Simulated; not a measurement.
## PrGa3Cu: convergence and level of theory in optics

Settings are changed, step by step, from a base run on PrGa3Cu.

Method: DFT, PBE, plane-wave PAW, default files, scalar-relativistic, independent-particle optical response without local fields.

In doubt: a part-filled 4f shell, where there is one, can sit in one of many states, so energies may not be the lowest and differences between runs may mislead.

## 1. Starting point

It takes space group I4mm (No. 107, tetragonal). Conventional cell: a = 4.209 Å, b = 4.209 Å, c = 10.489 Å, α = 90.00°, β = 90.00°, γ = 90.00°. Nearest to Pr lie 12 Ga at 3.14 to 3.36 Å and 4 Cu at 3.28 Å. Nearest to Ga lie 1 Cu at 2.37 Å and 4 Ga at 2.65 Å and 4 Pr at 3.14 Å. Ga has 2 Cu at 2.45 Å and 6 Ga at 2.65 to 2.98 Å and 4 Pr at 3.36 Å nearest. Cu has 5 Ga at 2.37 to 2.45 Å and 4 Pr at 3.28 Å nearest. Farther neighbours are not listed.

## 2. Spectrum

The spectrum is a sum over vertical transitions between filled and empty bands at the fixed density, so many empty bands are needed.

input.yaml

```yaml
crystal:
  lattice:
    - [-2.1045, 2.1045, 5.24425]
    - [2.1045, -2.1045, 5.24425]
    - [2.1045, 2.1045, -5.24425]
  atoms:
    - { symbol: Pr, position: [0.1486, 0.1486, 0.0], spin: 2.0 }
    - { symbol: Ga, position: [0.7444, 0.7444, 0.0] }
    - { symbol: Ga, position: [0.39842, 0.89842, 0.5] }
    - { symbol: Ga, position: [0.89842, 0.39842, 0.5] }
    - { symbol: Cu, position: [0.51808, 0.51808, 0.0], spin: 0.6 }
magnetization:
  spin_polarized: true
kpoints:
  mp_grid: { grid: [8, 8, 8] }
scf:
  occupations: { method: fermi_dirac, width: 0.05 }
hamiltonian:
  xc: pbe
  pseudopotentials: { kind: paw }
output:
  optics:
    e_range: [0, 20]
    de: 0.05
    sigma: 0.1
    drude_damping: 0.03
    nscf_kmesh: { grid: [8, 8, 8] }
    bands: { spectra_wanted_up_to: 20 }
```

The run is started by

```bash
$ dft run input.yaml --threads 4 --pin off --max-ram 8192MiB --backend cpu --events-out ev --progress --plain --runs-dir out
```

Numbers of over 12 decimals in the logs are rounded to 6 here.

The program printed:

```text
[...]
Crystal: 5 atoms, lattice volume = 92.905 Å³
Basis set: ecut = 420 eV, 1797 PW (Γ), FFT grids on a1+a3, a2+a3, a3
Bands: 45, of which v1, the nominal top of the filled ones, is band 36 counted from 1 (35 counted from 0)
[...]
Space group: I4mm (ITA 107), of the structure as read, at distance tolerance 4.5e-5 Å
[...]
k-points: 59 of 512 (time reversal used)
[...]
SCF 1 converged in 29 iterations: F = -24911.264083 eV  dr2 = 1.39e-12
[...]
k-points: 95 of 512 (time reversal used)
[...]
SCF 2 converged in 36 iterations: F = -24911.277916 eV  dr2 = 6.14e-12
[...]
SCF converged after 36 iterations
Magnetization: 2.1972 μB (36.5986 up, 34.4014 down)
[...]
Free energy (F): -24911.277916 eV
[...]
Fermi energy:    12.595346 eV
[...]
(head of the table of spectra)
# intraband_term = drude
# n_periodic_directions = 3
# eps1_interband_at_0(xx yy zz xy xz yz) = 242.827522 242.827522 266.731799 -43.660059 -0.000000 0.000000
# eps1_interband_at_0_completed(xx yy zz) = 242.917085 242.917085 266.821221
# k_sum = mesh_cells
# eps2_relative_error = 0.0021
# drude_weight_relative_error = 0.0129
# eps1_interband_at_0_relative_error = 0.0102
# f_sum_interband_n_eff(xx yy zz) = 28.281952 28.281952 28.701901
# f_sum_interband_n_eff_momentum_only(xx yy zz) = 28.337687 28.337687 28.516933
# fermi_ev = 12.597561
# fermi_mp_grid = 8 8 8
# fermi_mp_shift = 0 0 0
# occupation_method = fermi_dirac
# smearing_width_ev = 5e-2
# drude_damping_ev = 3e-2
# drude_plasma_energy_squared_ev2(xx yy zz xy xz yz) = 16.147659 16.147659 10.825825 -0.319027 -0.000000 0.000000
# drude_plasma_energy_ev(xx yy zz) = 4.018415 4.018415 3.290262
# f_sum_intraband_n_eff(xx yy zz) = 1.088018 1.088018 0.729437
# f_sum_n_eff(xx yy zz) = 29.369971 29.369971 29.431338 of n_electrons = 71.000000
```

Wall time 16 min (4 threads of Intel Xeon at 2.50GHz (Skylake/Cascade Lake), shared host); peak memory 5.5 GiB; 53 min of CPU time.

Numbers from this step:

| Property | Result |
| --- | --- |
| magnetization | 2.197 μB |
| absolute magnetization | 2.283 μB |
| site moments | 2.114, -0.004936, -0.006054, -0.006054, -0.004556 μB |
| main peak of the optical conductivity above 1 eV, first axis | 1.622 eV |
| centre of weight of the strongest loss peak in the window | 13.26 eV |
| Drude plasma energy, first axis | 4.018 eV |
| bands summed | 92 |
| spectra valid up to | 29.63 eV |
| program's estimate of the k-sum error in Im epsilon | 0.21 % |
| electrons in the f-sum | 29.37 |

The Im ε has structure finer than the step of the table below, so its rows give means over 1 eV, whole bins alone (the curve runs from 0.3 to 20 eV). Peaks (eV: height): E ∥ x or y 1.6: 42.3.

The Im ε by photon energy; means over each step:

| photon energy (eV) | E ∥ x or y | E ∥ z |
| --- | --- | --- |
| 1 | 45.8 | 38.3 |
| 2 | 27.7 | 21.9 |
| 3 | 18.1 | 18.2 |
| 4 | 11.1 | 12.3 |
| 5 | 6.47 | 10.6 |
| 6 | 5.06 | 4.27 |
| 7 | 3.43 | 2.69 |
| 8 | 2.06 | 2.02 |
| 9 | 1.21 | 1.47 |
| 10 | 0.871 | 1.10 |
| 11 | 0.669 | 0.639 |
| 12 | 0.479 | 0.434 |
| 13 | 0.355 | 0.341 |
| 14 | 0.303 | 0.321 |
| 15 | 0.370 | 0.394 |
| 16 | 0.347 | 0.358 |
| 17 | 0.382 | 0.417 |
| 18 | 0.602 | 0.703 |
| 19 | 0.842 | 0.980 |

## 3. Functional LDA

Another local or semilocal functional on the same cell shows how much of the result is the choice of functional.

This step: DFT, LDA, plane-wave PAW, default files, scalar-relativistic, independent-particle optical response without local fields.

input.yaml, as its differences from that of step 2:

```diff
@@ -18,3 +18,3 @@
 hamiltonian:
-  xc: pbe
+  xc: lda
   pseudopotentials: { kind: paw }
```

The program printed:

```text
[...]
Crystal: 5 atoms, lattice volume = 92.905 Å³
Basis set: ecut = 420 eV, 1797 PW (Γ), FFT grids on a1+a3, a2+a3, a3
Bands: 45, of which v1, the nominal top of the filled ones, is band 36 counted from 1 (35 counted from 0)
[...]
k-points: 59 of 512 (time reversal used)
[...]
SCF 1 converged in 29 iterations: F = -24431.089164 eV  dr2 = 1.31e-13
[...]
k-points: 95 of 512 (time reversal used)
[...]
SCF converged after 29 iterations
Magnetization: 2.1460 μB (36.5730 up, 34.4270 down)
[...]
Free energy (F): -24431.089164 eV
[...]
Fermi energy:    12.258473 eV
[...]
(head of the table of spectra)
# intraband_term = drude
# n_periodic_directions = 3
[...]
# eps1_interband_at_0_completed(xx yy zz) = 255.285263 255.285263 224.876786
# k_sum = mesh_cells
# eps2_relative_error = 0.0016
# drude_weight_relative_error = 0.0058
# eps1_interband_at_0_relative_error = 0.0037
# f_sum_interband_n_eff(xx yy zz) = 28.462999 28.462999 28.878342
# f_sum_interband_n_eff_momentum_only(xx yy zz) = 29.124559 29.124559 29.155323
# fermi_ev = 12.259320
# fermi_mp_grid = 8 8 8
# fermi_mp_shift = 0 0 0
# occupation_method = fermi_dirac
# smearing_width_ev = 5e-2
# drude_damping_ev = 3e-2
[...]
# drude_plasma_energy_ev(xx yy zz) = 3.722713 3.722713 2.954222
# f_sum_intraband_n_eff(xx yy zz) = 0.933783 0.933783 0.588048
# f_sum_n_eff(xx yy zz) = 29.396782 29.396782 29.466390 of n_electrons = 71.000000
```

It took 18 min on 4 threads; peak memory 4 GiB.

Numbers from this step:

```
magnetization                                                : 2.146 μB
absolute magnetization                                       : 2.225 μB
site moments                                                 : 2.067, -0.003970, -0.005393, -0.005393, -0.003890 μB
main peak of the optical conductivity above 1 eV, first axis : 1.573 eV
centre of weight of the strongest loss peak in the window    : 13.25 eV
Drude plasma energy, first axis                              : 3.723 eV
spectra valid up to                                          : 29.42 eV
program's estimate of the k-sum error in Im epsilon          : 0.16 %
electrons in the f-sum                                       : 29.40
```

The Im ε, E ∥ x or y has structure finer than the step of the table below, so its rows give means over 0.5 eV, whole bins alone (the curve runs from 0.3 to 20 eV). Peaks (eV: height): base run 1.60: 42.3; functional LDA 0.65: 73.9.

The runs together, line E ∥ x or y. The Im ε, E ∥ x or y by photon energy; means over each step:

| photon energy (eV) | base run | functional LDA |
| --- | --- | --- |
| 1.0 | 38.5 | 46.6 |
| 1.5 | 36.6 | 36.5 |
| 2.0 | 24.2 | 26.1 |
| 2.5 | 21.7 | 22.2 |
| 3.0 | 17.9 | 18.6 |
| 3.5 | 14.3 | 14.3 |
| 4.0 | 11.5 | 11.2 |
| 4.5 | 7.92 | 7.88 |
| 5.0 | 6.47 | 6.34 |
| 5.5 | 5.59 | 5.66 |
| 6.0 | 5.10 | 5.11 |
| 6.5 | 4.41 | 4.46 |
| 7.0 | 3.47 | 3.24 |
| 7.5 | 2.44 | 2.43 |
| 8.0 | 2.10 | 2.05 |
| 8.5 | 1.54 | 1.49 |
| 9.0 | 1.20 | 1.18 |
| 9.5 | 1.00 | 0.990 |
| 10.0 | 0.872 | 0.863 |
| 10.5 | 0.744 | 0.743 |
| 11.0 | 0.683 | 0.682 |
| 11.5 | 0.558 | 0.556 |
| 12.0 | 0.472 | 0.470 |
| 12.5 | 0.424 | 0.427 |
| 13.0 | 0.348 | 0.339 |
| 13.5 | 0.316 | 0.311 |
| 14.0 | 0.293 | 0.289 |
| 14.5 | 0.341 | 0.323 |
| 15.0 | 0.379 | 0.383 |
| 15.5 | 0.349 | 0.350 |
| 16.0 | 0.356 | 0.358 |
| 16.5 | 0.320 | 0.313 |
| 17.0 | 0.362 | 0.348 |
| 17.5 | 0.485 | 0.488 |
| 18.0 | 0.605 | 0.640 |
| 18.5 | 0.742 | 0.760 |
| 19.0 | 0.830 | 0.766 |
| 19.5 | 0.973 | 1.02 |

The conductivity's main peak above 1 eV goes from 1.62 to 1.57 eV, the Drude plasma energy along the first axis goes from 4.02 to 3.72 eV and the centre of weight of the strongest loss peak stays at 13.3 eV, at about the same cost.

## 4. Functional r2SCAN

r2SCAN is a meta-GGA; through the kinetic-energy density it tends to open gaps somewhat over a GGA.

This step: DFT, r2SCAN, plane-wave PAW, default files, scalar-relativistic, independent-particle optical response without local fields.

input.yaml, as its differences from that of step 3:

```diff
@@ -18,3 +18,3 @@
 hamiltonian:
-  xc: lda
+  xc: r2scan
   pseudopotentials: { kind: paw }
```

The program printed:

```text
[...]
Crystal: 5 atoms, lattice volume = 92.905 Å³
Basis set: ecut = 500 eV, 2355 PW (Γ), FFT grids on a1+a3, a2+a3, a3, exchange–correlation on 128×128×180 points (64 copies of the dense FFT grid, shifted against one another)
Bands: 45, of which v1, the nominal top of the filled ones, is band 36 counted from 1 (35 counted from 0)
[...]
k-points: 59 of 512 (time reversal used)
[...]
SCF 1 converged in 40 iterations: F = -24953.644677 eV  dr2 = 4.39e-12
[...]
k-points: 95 of 512 (time reversal used)
[...]
SCF 2 converged in 7 iterations: F = -24953.645516 eV  dr2 = 1.22e-8
[...]
SCF converged after 40 iterations
Magnetization: 2.2280 μB (36.6140 up, 34.3860 down)
[...]
Free energy (F): -24953.644677 eV
[...]
Fermi energy:    12.551998 eV
[...]
(head of the table of spectra)
# intraband_term = drude
# n_periodic_directions = 3
[...]
# eps1_interband_at_0_completed(xx yy zz) = 141.727501 141.727501 163.249336
# k_sum = mesh_cells
# eps2_relative_error = 0.0018
# drude_weight_relative_error = 0.0071
# eps1_interband_at_0_relative_error = 0.0204
# f_sum_interband_n_eff(xx yy zz) = 29.326990 29.326990 29.796233
# f_sum_interband_n_eff_momentum_only(xx yy zz) = 25.885029 25.885029 26.130091
# fermi_ev = 12.557445
# fermi_mp_grid = 8 8 8
# fermi_mp_shift = 0 0 0
# occupation_method = fermi_dirac
# smearing_width_ev = 5e-2
# drude_damping_ev = 3e-2
[...]
# drude_plasma_energy_ev(xx yy zz) = 4.546835 4.546835 3.890156
# f_sum_intraband_n_eff(xx yy zz) = 1.392980 1.392980 1.019673
# f_sum_n_eff(xx yy zz) = 30.719970 30.719970 30.815905 of n_electrons = 71.000000
```

Run time: 23 min. Hardware: 4 threads; peak memory 4.8 GiB.

Read-outs, printed or worked out from the files:

```
magnetization                                                : 2.228 μB
absolute magnetization                                       : 2.332 μB
site moments                                                 : 2.153, -0.006479, -0.007857, -0.007857, -0.004136 μB
main peak of the optical conductivity above 1 eV, first axis : 1.863 eV
centre of weight of the strongest loss peak in the window    : 13.78 eV
Drude plasma energy, first axis                              : 4.547 eV
spectra valid up to                                          : 31.15 eV
program's estimate of the k-sum error in Im epsilon          : 0.18 %
electrons in the f-sum                                       : 30.72
```

The Im ε, E ∥ x or y has structure finer than the step of the table below, so its rows give means over 1 eV, whole bins alone (the curve runs from 0.3 to 20 eV). Peaks (eV: height): base run 1.6: 42.3; functional r2SCAN 0.7: 71.4, 1.8: 34.0.

The runs together, line E ∥ x or y. Table of Im ε, E ∥ x or y by photon energy; means over each step:

| photon energy (eV) | base run | functional r2SCAN |
| --- | --- | --- |
| 1 | 45.8 | 43.0 |
| 2 | 27.7 | 26.6 |
| 3 | 18.1 | 16.8 |
| 4 | 11.1 | 12.1 |
| 5 | 6.47 | 7.04 |
| 6 | 5.06 | 5.15 |
| 7 | 3.43 | 3.90 |
| 8 | 2.06 | 2.51 |
| 9 | 1.21 | 1.50 |
| 10 | 0.871 | 0.989 |
| 11 | 0.669 | 0.743 |
| 12 | 0.479 | 0.570 |
| 13 | 0.355 | 0.420 |
| 14 | 0.303 | 0.327 |
| 15 | 0.370 | 0.331 |
| 16 | 0.347 | 0.337 |
| 17 | 0.382 | 0.330 |
| 18 | 0.602 | 0.386 |
| 19 | 0.842 | 0.555 |

The conductivity's main peak above 1 eV goes from 1.62 to 1.86 eV, the Drude plasma energy along the first axis goes from 4.02 to 4.55 eV and the centre of weight of the strongest loss peak goes from 13.3 to 13.8 eV, at 1.4 times the base run's time.

[end of part 1 of 2]

[Logs are printed without paths, hosts, clocks, repeated set-up lines and the standing remarks that a program may print on its own settings, such as how far it seeks lower states.]

[Hosts, paths, dates, database ids (printed as entryN), source tags and the programs' standing remarks are cut or masked in the printed files.]
